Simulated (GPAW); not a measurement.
# CdS (Hawleyite): changed settings of a GW run in GPAW

What do changed inputs do to GW on CdS (Hawleyite)?

Main program and level: GPAW 26.7.0; LDA and many-body steps on it, plane waves.

### 1. Set-up

It takes space group F-43m (No. 216, cubic). The conventional cell has a = 5.833 Å, b = 5.833 Å, c = 5.833 Å, α = 90.00°, β = 90.00°, γ = 90.00°. Nearest to Cd lie 4 S at 2.53 Å. Nearest to S lie 4 Cd at 2.53 Å. Farther neighbours and most contacts between anions are not listed.

Structure file:

```xyz
2
Lattice="0.0000 2.9165 2.9165 2.9165 0.0000 2.9165 2.9165 2.9165 0.0000" Properties=species:S:1:pos:R:3 pbc="T T T"
Cd    0.0000    0.0000    0.0000
S     1.4582    1.4583    1.4582
```

The cell and positions come from the Crystallography Open Database and are kept as given unless a step says otherwise.

### 2. Base

This step: GPAW 26.7.0; G0W0 on LDA, plane waves, PAW.

Now the one-shot GW correction: screening in the RPA, then the self-energy of the levels asked for.

File run.py:

```python
import json
import numpy as np
from gpaw.mpi import world
from gpaw.response.g0w0 import G0W0

gw = G0W0('full.gpw',
    filename='gw',
    kpts=[0],
    bands=(7, 11),
    ecut=90,
    nbands=96,
    integrate_gamma='WS',
    ppa=True)
gw.calculate()
res = {mode: {k: v for k, v in r.items() if k != 'sigma_eskwn'}
       for mode, r in gw.all_results.items()}

if world.rank == 0:
    with open('result.json', 'w') as f:
        json.dump(res, f, default=lambda x: x.tolist())
```

Launch:

```
> mpirun -n 4 gpaw python run.py
```

Numbers of over 12 decimals in the logs are rounded to 6 here.

The log of the run:

```text
Using integrator: PointIntegrator
FrequencyGridDescriptor(from 0.000+0.000j to 0.000+27.211j eV, 2 points)
Nonperiodic BCs:  [False False False]
Using integrator: PointIntegrator
FrequencyGridDescriptor(from 0.000+0.000j to 0.000+27.211j eV, 2 points)
Nonperiodic BCs:  [False False False]
  ___  _ _ _
 |   || | | |
 | | || | | |
 |__ ||_____|
 |___|

BZ k-points: Symmetries present (total): 24

  [... matrices ...]
216 k-points: 6 x 6 x 6 Monkhorst-Pack grid + [1/12,1/12,1/12]
16 k-points in the irreducible part of the Brillouin zone
       k-points in crystal coordinates                weights
   0:     0.00000000    0.00000000    0.00000000          1/216
   1:     0.16666667    0.16666667    0.00000000          6/216
   2:     0.16666667    0.16666667    0.16666667          8/216
   3:     0.33333333    0.16666667    0.16666667         12/216
   4:     0.33333333    0.33333333   -0.33333333         12/216
   5:     0.33333333    0.33333333    0.00000000          6/216
   6:     0.33333333    0.33333333    0.16666667         24/216
   7:     0.33333333    0.33333333    0.33333333          8/216
   8:     0.50000000    0.33333333   -0.33333333         24/216
   9:     0.50000000    0.33333333   -0.16666667         12/216
          ...
  15:     0.50000000    0.50000000    0.50000000          4/216

Distributing spins, k-points and bands (1 x 1 x 4) over 4 processes
Number of blocks: 1

Quasi particle states:
k-points (IBZ indices): [0]
Band range: (7, 11)
  [... matrices ...]
Computational parameters:
Plane wave cut-off: 90 eV
Number of bands: 96
Coulomb cutoff: None
Broadening: 0.1 eV

fxc modes: GW
Kernel: RPA
Using Godby-Needs plasmon-pole approximation:
  Fitting energy: i*E0, E0 = 1.000 Hartree
Summing all q:

Calculating screened Coulomb potential
No Coulomb truncation
FrequencyGridDescriptor(from 0.000+0.000j to 0.000+27.211j eV, 2 points)
Removing empty qpoint cache files...

Calculating chi0 body with:
    Ground state adapter containing:
    Number of spins: 1
    Number of kpoints: 216
    Number of irreducible kpoints: 16
    Number of completely occupied states: 9
    Number of partially occupied states: 9
    Occupied states memory: 1.271805 M / cpu

    Linear response parametrization:
    q_c: [1.3877787807814457e-17, 1.3877787807814457e-17, 1.3877787807814457e-17]
    Number of frequency points: 2
    Planewave cutoff: 90.0
    Number of bands: 96
    Number of planewaves: 113
    Broadening (eta): 1e-06
    comm.size: 4
    kncomm.size: 4
    blockcomm.size: 1

    Memory estimate of potentially large arrays:
        chi0_wGG: 0.389679 M / cpu
Integrating chi0 body.

Symmetries of q_c:
    Direct symmetries (Uq -> q): 24
    Indirect symmetries (TUq -> q): 24
In total 48 allowed symmetries.

  [... matrices ...]
16 groups of equivalent kpoints. 92.592593% reduction.

Integral kind: response function
Integrating chi0 head and wings.

Symmetries of q_c:
    Direct symmetries (Uq -> q): 24
    Indirect symmetries (TUq -> q): 24
In total 48 allowed symmetries.

  [... matrices ...]
16 groups of equivalent kpoints. 92.592593% reduction.

Integral kind: response function wings

Calculating chi0 body with:
    Ground state adapter containing:
    Number of spins: 1
    Number of kpoints: 216
    Number of irreducible kpoints: 16
    Number of completely occupied states: 9
    Number of partially occupied states: 9
[... the further q-points ...]

Results:
f:      Occupation numbers
eps:     KS-eigenvalues [eV]
vxc:     KS vxc [eV]
exx:     Exact exchange [eV]
sigma:   Self-energies [eV]
dsigma:  Self-energy derivatives
Z:       Renormalization factors
qp:      QP-energies [eV]

k-point 0 (0): (0.000, 0.000, 0.000)                GW
band       f     eps     vxc     exx   sigma  dsigma       Z      qp
                                                                   GW
   7   1.000   3.327 -18.419 -20.938   2.073  -0.274   0.785   2.978
   8   1.000   3.327 -18.419 -20.938   2.073  -0.274   0.785   2.978
   9   0.000   4.174 -13.005  -8.980  -3.221  -0.229   0.813   4.829
  10   0.000   9.628 -11.822  -6.582  -4.188  -0.235   0.810  10.479
```

It took 63 s on 4 MPI ranks of Arm Neoverse V2, shared host; peak memory 1.5 GiB.

Numbers from this step:

```yaml
g0w0_gap_on_the_points_computed: 1.851 eV
least_direct_g0w0_gap_on_the_computed_points: 1.851 eV
z_at_the_valence_top: 0.7848
z_at_the_conduction_bottom: 0.8135
starting_gap_on_the_mesh: 0.8469 eV
k_of_the_valence_top: 0, 0, 0
k_of_the_conduction_bottom: 0, 0, 0
```

The gap on the mesh goes from 0.85 eV to 1.85 eV, a correction of +1.00 eV.

### 3. Point outside the list

run.py, as its differences from that of step 2:

```diff
@@ -7,6 +7,6 @@
     filename='gw',
-    kpts=[0],
+    kpts=[21],
     bands=(7, 11),
-    ecut=90,
-    nbands=96,
+    ecut=120,
+    nbands=148,
     integrate_gamma='WS',
```

Launch:

```
> mpirun -n 4 gpaw python run.py
```

The log of the run:

```text
Using integrator: PointIntegrator
FrequencyGridDescriptor(from 0.000+0.000j to 0.000+27.211j eV, 2 points)
Nonperiodic BCs:  [False False False]
Using integrator: PointIntegrator
FrequencyGridDescriptor(from 0.000+0.000j to 0.000+27.211j eV, 2 points)
Nonperiodic BCs:  [False False False]
  ___  _ _ _
 |   || | | |
 | | || | | |
 |__ ||_____|
 |___|

--- the script ended with ---
IndexError: index 21 is out of bounds for axis 0 with size 16
```

Run time: 12 s. Hardware: 4 MPI ranks; peak memory 0.56 GiB.

The run stopped with an error after 12 s.

The program's words: IndexError: index 21 is out of bounds for axis 0 with size 16

The fault put into this input: point outside the list.

### 4. The runs together

Times are wall times on 4 MPI ranks of Arm Neoverse V2, shared host, good to a factor of about two.

| run | mesh | bands | screening cutoff (eV) | DFT gap (eV) | gap on the mesh (eV) | direct (eV) | time |
| --- | --- | --- | --- | --- | --- | --- | --- |
| base | 6×6×6 | 96 | 90 | 0.847 | 1.851 | 1.851 | 63 s |

### 5. Summary of results

```yaml
base: 1.851 eV
known_limits: not at the basis limit; no spin-orbit coupling
```

**Reading.** Bands and cutoff are finite, so the gap is not at the basis limit. The miss can reach some tenths of an eV and take either sign; the mesh is an error of its own. These stock PAW sets were not made for GW. In the G0W0 run levels were corrected at 1 k point alone, so a gap called «on the mesh» is the least over those, and an edge elsewhere would be missed. The many-body steps are scalar-relativistic: spin-orbit coupling is not in them.

[Paths, hosts, dates, memory and timing lines, banners, echoed tables and standing remarks are left out of the program output.]

[Logs are printed without paths, hosts, clocks, repeated set-up lines and the standing remarks that a program may print on its own settings, such as how far it seeks lower states.]

[Runs of the session that timed out or met a known fault of the program may be left out.]

[Hosts, paths, dates, database ids (printed as entryN), source tags and the programs' standing remarks are cut or masked in the printed files.]
